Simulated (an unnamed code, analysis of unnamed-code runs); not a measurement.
# SrAl2S4 (Cccm): the host for defect calculations, part 2 of 3

Aim: the runs on the perfect crystal SrAl2S4 (Cccm) that a defect calculation needs first.

unnamed code; plane-wave PAW DFT, PBEsol; single point of the host's primitive cell on a dense mesh (the session's first sound run).

So far: The starting structure; Primitive cell on a dense mesh; Self-consistent run.

## (4) Defect free supercell relaxed from its symmetric sites

This cell, the one that will hold the defects, is built from the relaxed host. Its coarser k-points can move the atoms a little, so it is relaxed from the symmetric sites, as the reference for the test of stability.

This step: plane-wave PAW DFT, PBEsol; relaxation of the defect-free supercell from its symmetric sites (unnamed code).

pristine.symmetric/input.yaml reads:

```yaml
crystal:
  lattice:
    - [0.0, 10.3668170904, 10.4147745214]
    - [5.9170856315, 0.0, 10.4147745214]
    - [5.9170856315, 10.3668170904, 0.0]
  atoms:
    - { symbol: Sr, position: [0.375, 0.875, 0.125] }
    - { symbol: Sr, position: [0.375, 0.875, 0.625] }
    - { symbol: Sr, position: [0.875, 0.375, 0.125] }
    - { symbol: Sr, position: [0.875, 0.375, 0.625] }
    - { symbol: Sr, position: [0.125, 0.625, 0.375] }
    - { symbol: Sr, position: [0.125, 0.625, 0.875] }
    - { symbol: Sr, position: [0.625, 0.125, 0.375] }
    - { symbol: Sr, position: [0.625, 0.125, 0.875] }
    - { symbol: Al, position: [0.1186093923, 0.8813906077, 0.1198136814] }
    - { symbol: Al, position: [0.1186093923, 0.8813906077, 0.6198136814] }
    - { symbol: Al, position: [0.6186093923, 0.3813906077, 0.1198136814] }
    - { symbol: Al, position: [0.6186093923, 0.3813906077, 0.6198136814] }
    - { symbol: Al, position: [0.3813906077, 0.6186093923, 0.3801863186] }
    - { symbol: Al, position: [0.3813906077, 0.6186093923, 0.8801863186] }
    - { symbol: Al, position: [0.8813906077, 0.1186093923, 0.3801863186] }
    - { symbol: Al, position: [0.8813906077, 0.1186093923, 0.8801863186] }
    - { symbol: Al, position: [0.3698136814, 0.1301863186, 0.3686093923] }
    - { symbol: Al, position: [0.3698136814, 0.1301863186, 0.8686093923] }
    - { symbol: Al, position: [0.8698136814, 0.6301863186, 0.3686093923] }
    - { symbol: Al, position: [0.8698136814, 0.6301863186, 0.8686093923] }
    - { symbol: Al, position: [0.1301863186, 0.3698136814, 0.1313906077] }
    - { symbol: Al, position: [0.1301863186, 0.3698136814, 0.6313906077] }
    - { symbol: Al, position: [0.6301863186, 0.8698136814, 0.1313906077] }
    - { symbol: Al, position: [0.6301863186, 0.8698136814, 0.6313906077] }
    - { symbol: S, position: [0.3236361532, 0.6763638468, 0.0910671662] }
    - { symbol: S, position: [0.3236361532, 0.6763638468, 0.5910671662] }
    - { symbol: S, position: [0.8236361532, 0.1763638468, 0.0910671662] }
    - { symbol: S, position: [0.8236361532, 0.1763638468, 0.5910671662] }
    - { symbol: S, position: [0.1763638468, 0.8236361532, 0.4089328338] }
    - { symbol: S, position: [0.1763638468, 0.8236361532, 0.9089328338] }
    - { symbol: S, position: [0.6763638468, 0.3236361532, 0.4089328338] }
    - { symbol: S, position: [0.6763638468, 0.3236361532, 0.9089328338] }
    - { symbol: S, position: [0.3410671662, 0.1589328338, 0.0736361532] }
    - { symbol: S, position: [0.3410671662, 0.1589328338, 0.5736361532] }
    - { symbol: S, position: [0.8410671662, 0.6589328338, 0.0736361532] }
    - { symbol: S, position: [0.8410671662, 0.6589328338, 0.5736361532] }
    - { symbol: S, position: [0.1589328338, 0.3410671662, 0.4263638468] }
    - { symbol: S, position: [0.1589328338, 0.3410671662, 0.9263638468] }
    - { symbol: S, position: [0.6589328338, 0.8410671662, 0.4263638468] }
    - { symbol: S, position: [0.6589328338, 0.8410671662, 0.9263638468] }
    - { symbol: S, position: [0.4174309579, 0.9174309579, 0.3325690421] }
    - { symbol: S, position: [0.4174309579, 0.9174309579, 0.8325690421] }
    - { symbol: S, position: [0.9174309579, 0.4174309579, 0.3325690421] }
    - { symbol: S, position: [0.9174309579, 0.4174309579, 0.8325690421] }
    - { symbol: S, position: [0.0825690421, 0.0825690421, 0.1674309579] }
    - { symbol: S, position: [0.0825690421, 0.0825690421, 0.6674309579] }
    - { symbol: S, position: [0.5825690421, 0.5825690421, 0.1674309579] }
    - { symbol: S, position: [0.5825690421, 0.5825690421, 0.6674309579] }
    - { symbol: S, position: [0.0825690421, 0.5825690421, 0.1674309579] }
    - { symbol: S, position: [0.0825690421, 0.5825690421, 0.6674309579] }
    - { symbol: S, position: [0.5825690421, 0.0825690421, 0.1674309579] }
    - { symbol: S, position: [0.5825690421, 0.0825690421, 0.6674309579] }
    - { symbol: S, position: [0.4174309579, 0.4174309579, 0.3325690421] }
    - { symbol: S, position: [0.4174309579, 0.4174309579, 0.8325690421] }
    - { symbol: S, position: [0.9174309579, 0.9174309579, 0.3325690421] }
    - { symbol: S, position: [0.9174309579, 0.9174309579, 0.8325690421] }
basis:
  ecutwfc: 700
  xc_grid: 2
hamiltonian:
  xc: pbesol
kpoints:
  mp_grid: { grid: [1, 1, 1] }
scf:
  occupations: { method: fermi_dirac, width: 0.01 }
  max_iter: 80
output:
  forces: true
relax:
  f_tol: 0.01
  max_steps: 60
  escape_saddle: false
checkpoint:
  write: "../pristine.symmetric.run"
  compress: false
  write_wavefunctions: false
  write_every: 100000
```

The run is started by

```sh
dft run input.yaml --threads 4 --pin off --max-ram 7536MiB --backend cpu --events-out ev --progress --plain --runs-dir out
```

Numbers of over 12 decimals in the logs are rounded to 6 here.

Output:

```text
[... repeated set-up lines and file paths are left out, and long positions are rounded to six places ...]
[...]
Crystal: 56 atoms, lattice volume = 1277.713 Å³
Basis set: ecut = 700 eV, 53781 PW (Γ), exchange–correlation on 256×216×216 points (8 copies of the dense FFT grid, shifted against one another)
Bands: 216, of which v1, the nominal top of the filled ones, is band 160 counted from 1 (159 counted from 0)
Symmetry: 32 space group operations
[...]
k-points: 1
[...]
SCF iter   1: F=—  HF=-64729.603221 eV  |F-HF|=—  |Δ(HF+E_count)|=         —  Δρ=3.69e-3  dr2=2.76e-1  ethr=1.77e-3  ⟨swp⟩=10.0  Hψ=1330  notcnv=0  defer=4
[...]
SCF iter   6: F=-64729.529453 eV  HF=-64729.529453 eV  |F-HF|=2.32e-7  |Δ(HF+E_count)|=   1.83e-6  Δρ=2.57e-6  dr2=1.10e-7  ethr=5.08e-10  ⟨swp⟩=3.0  Hψ=713  notcnv=0
SCF 1 converged in 6 iterations: F = -64729.529453 eV  dr2 = 1.10e-7
[...]
relax step   1: F+E_penalty+E_count = -64729.52945329 eV  Δ(F+E_penalty+E_count) = +0.000e0 eV  max|allowed force component| = 1.445e-2 eV/Å  Δτ_max = 0.0000 Å  (6 SCF iters, dr2 threshold 2.50e-6 eV, accepted)
[...]
iter 1 solved again at ethr=8.36e-9 eV; its pass at ethr=3.10e-3 eV (dr2=2.67e-5 eV) is discarded
[...]
SCF iter   4: F=-64729.529619 eV  HF=-64729.529619 eV  |F-HF|=1.57e-8  |Δ(HF+E_count)|=   5.64e-8  Δρ=9.03e-7  dr2=1.45e-8  ethr=3.13e-11  ⟨swp⟩=4.0  Hψ=668  notcnv=0
SCF 2 converged in 4 iterations: F = -64729.529619 eV  dr2 = 1.45e-8
relax step   2: F+E_penalty+E_count = -64729.52961898 eV  Δ(F+E_penalty+E_count) = -1.657e-4 eV  max|allowed force component| = 9.081e-3 eV/Å  Δτ_max = 0.0012 Å  (4 SCF iters, accepted)
SCF converged after 4 iterations
Free energy (F): -64729.529619 eV
[...]
Internal energy: -64729.529619 eV  (E = F + TS)
E sigma→0 (E₀):  -64729.529619 eV
Fermi energy:    6.337315 eV
[...]
--- Forces (eV/Å), atoms counted from 1 ---
  atom   1  Sr     0.00000000    -0.00000000    -0.00000000
  atom   2  Sr    -0.00000000    -0.00000000    -0.00000000
  atom   3  Sr    -0.00000000    -0.00000000     0.00000000
  atom   4  Sr    -0.00000000     0.00000000    -0.00000000
  atom   5  Sr    -0.00000000     0.00000000     0.00000000
  atom   6  Sr    -0.00000000    -0.00000000    -0.00000000
  atom   7  Sr    -0.00000000    -0.00000000     0.00000000
  atom   8  Sr    -0.00000000     0.00000000     0.00000000
  atom   9  Al     0.00160579     0.00908148     0.00000000
  atom  10  Al     0.00160579     0.00908148    -0.00000000
  atom  11  Al     0.00160579     0.00908148     0.00000000
  atom  12  Al     0.00160579     0.00908148    -0.00000000
  atom  13  Al    -0.00160579    -0.00908148    -0.00000000
  atom  14  Al    -0.00160579    -0.00908148    -0.00000000
  atom  15  Al    -0.00160579    -0.00908148    -0.00000000
  atom  16  Al    -0.00160579    -0.00908148    -0.00000000
  atom  17  Al    -0.00160579     0.00908148    -0.00000000
  atom  18  Al    -0.00160579     0.00908148    -0.00000000
  atom  19  Al    -0.00160579     0.00908148     0.00000000
  atom  20  Al    -0.00160579     0.00908148    -0.00000000
  atom  21  Al     0.00160579    -0.00908148     0.00000000
  atom  22  Al     0.00160579    -0.00908148     0.00000000
  atom  23  Al     0.00160579    -0.00908148     0.00000000
  atom  24  Al     0.00160579    -0.00908148    -0.00000000
  atom  25  S      0.00408169    -0.00356436     0.00000000
  atom  26  S      0.00408169    -0.00356436     0.00000000
  atom  27  S      0.00408169    -0.00356436    -0.00000000
  atom  28  S      0.00408169    -0.00356436     0.00000000
  atom  29  S     -0.00408169     0.00356436    -0.00000000
  atom  30  S     -0.00408169     0.00356436     0.00000000
  atom  31  S     -0.00408169     0.00356436    -0.00000000
  atom  32  S     -0.00408169     0.00356436    -0.00000000
  atom  33  S     -0.00408169    -0.00356436    -0.00000000
  atom  34  S     -0.00408169    -0.00356436     0.00000000
  atom  35  S     -0.00408169    -0.00356436    -0.00000000
  atom  36  S     -0.00408169    -0.00356436    -0.00000000
  atom  37  S      0.00408169     0.00356436     0.00000000
  atom  38  S      0.00408169     0.00356436     0.00000000
  atom  39  S      0.00408169     0.00356436     0.00000000
  atom  40  S      0.00408169     0.00356436     0.00000000
[...]
atom  45  S      0.00000000    -0.00000000     0.00194986
  atom  46  S     -0.00000000    -0.00000000     0.00194986
  atom  47  S      0.00000000     0.00000000     0.00194986
  atom  48  S      0.00000000     0.00000000     0.00194986
  atom  49  S      0.00000000    -0.00000000     0.00194986
  atom  50  S      0.00000000    -0.00000000     0.00194986
  atom  51  S     -0.00000000    -0.00000000     0.00194986
  atom  52  S     -0.00000000    -0.00000000     0.00194986
  atom  53  S      0.00000000     0.00000000    -0.00194986
  atom  54  S      0.00000000     0.00000000    -0.00194986
  atom  55  S      0.00000000     0.00000000    -0.00194986
  atom  56  S      0.00000000     0.00000000    -0.00194986
  max |Σ_I F_I| component: 6.94e-18 eV/Å
--- Relaxed structure (2 steps of the walk, 2 accepted, 0 SCFs on fresh bases) ---
  F+E_penalty+E_count = -64729.52961898 eV   max|allowed force component| = 9.081e-3 eV/Å
  atoms:
    - { symbol: Sr, position: [0.375, 0.875, 0.125] }
    - { symbol: Sr, position: [0.375, 0.875, 0.625] }
    - { symbol: Sr, position: [0.875, 0.375, 0.125] }
    - { symbol: Sr, position: [0.875, 0.375, 0.625] }
    - { symbol: Sr, position: [0.125, 0.625, 0.375] }
    - { symbol: Sr, position: [0.125, 0.625, 0.875] }
    - { symbol: Sr, position: [0.625, 0.125, 0.375] }
    - { symbol: Sr, position: [0.625, 0.125, 0.875] }
    - { symbol: Al, position: [0.118716, 0.881284, 0.119806] }
    - { symbol: Al, position: [0.118716, 0.881284, 0.619806] }
    - { symbol: Al, position: [0.618716, 0.381284, 0.119806] }
    - { symbol: Al, position: [0.618716, 0.381284, 0.619806] }
    - { symbol: Al, position: [0.381284, 0.618716, 0.380194] }
    - { symbol: Al, position: [0.381284, 0.618716, 0.880194] }
    - { symbol: Al, position: [0.881284, 0.118716, 0.380194] }
    - { symbol: Al, position: [0.881284, 0.118716, 0.880194] }
    - { symbol: Al, position: [0.369806, 0.130194, 0.368716] }
    - { symbol: Al, position: [0.369806, 0.130194, 0.868716] }
    - { symbol: Al, position: [0.869806, 0.630194, 0.368716] }
    - { symbol: Al, position: [0.869806, 0.630194, 0.868716] }
    - { symbol: Al, position: [0.130194, 0.369806, 0.131284] }
    - { symbol: Al, position: [0.130194, 0.369806, 0.631284] }
    - { symbol: Al, position: [0.630194, 0.869806, 0.131284] }
    - { symbol: Al, position: [0.630194, 0.869806, 0.631284] }
    - { symbol: S, position: [0.323700, 0.676300, 0.091058] }
    - { symbol: S, position: [0.323700, 0.676300, 0.591058] }
    - { symbol: S, position: [0.823700, 0.176300, 0.091058] }
    - { symbol: S, position: [0.823700, 0.176300, 0.591058] }
    - { symbol: S, position: [0.176300, 0.823700, 0.408942] }
    - { symbol: S, position: [0.176300, 0.823700, 0.908942] }
    - { symbol: S, position: [0.676300, 0.323700, 0.408942] }
    - { symbol: S, position: [0.676300, 0.323700, 0.908942] }
    - { symbol: S, position: [0.341058, 0.158942, 0.073700] }
    - { symbol: S, position: [0.341058, 0.158942, 0.573700] }
    - { symbol: S, position: [0.841058, 0.658942, 0.073700] }
    - { symbol: S, position: [0.841058, 0.658942, 0.573700] }
    - { symbol: S, position: [0.158942, 0.341058, 0.426300] }
    - { symbol: S, position: [0.158942, 0.341058, 0.926300] }
    - { symbol: S, position: [0.658942, 0.841058, 0.426300] }
    - { symbol: S, position: [0.658942, 0.841058, 0.926300] }
    - { symbol: S, position: [0.417464, 0.917464, 0.332536] }
    - { symbol: S, position: [0.417464, 0.917464, 0.832536] }
    - { symbol: S, position: [0.917464, 0.417464, 0.332536] }
    - { symbol: S, position: [0.917464, 0.417464, 0.832536] }
    - { symbol: S, position: [0.082536, 0.082536, 0.167464] }
    - { symbol: S, position: [0.082536, 0.082536, 0.667464] }
    - { symbol: S, position: [0.582536, 0.582536, 0.167464] }
    - { symbol: S, position: [0.582536, 0.582536, 0.667464] }
    - { symbol: S, position: [0.082536, 0.582536, 0.167464] }
    - { symbol: S, position: [0.082536, 0.582536, 0.667464] }
    - { symbol: S, position: [0.582536, 0.082536, 0.167464] }
    - { symbol: S, position: [0.582536, 0.082536, 0.667464] }
    - { symbol: S, position: [0.417464, 0.417464, 0.332536] }
    - { symbol: S, position: [0.417464, 0.417464, 0.832536] }
    - { symbol: S, position: [0.917464, 0.917464, 0.332536] }
    - { symbol: S, position: [0.917464, 0.917464, 0.832536] }
```

Elapsed: 7.6 s, on 4 threads of AMD EPYC 9R45, shared host; peak memory 2.5 GiB; 27 s of CPU time.

No atom moved by 0.005 Å in the relaxation.

(Continued in part 3 of 3.)

[Logs are printed without paths, hosts, clocks, repeated set-up lines and the standing remarks that a program may print on its own settings, such as how far it seeks lower states.]

[Hosts, paths, dates, database ids (printed as entryN), source tags and the programs' standing remarks are cut or masked in the printed files.]

[Runs of the host that timed out are not shown.]

[For some hosts the program warned that the k-mesh of the response run may be too coarse for force constants and the static dielectric constant; such warnings are not always shown.]
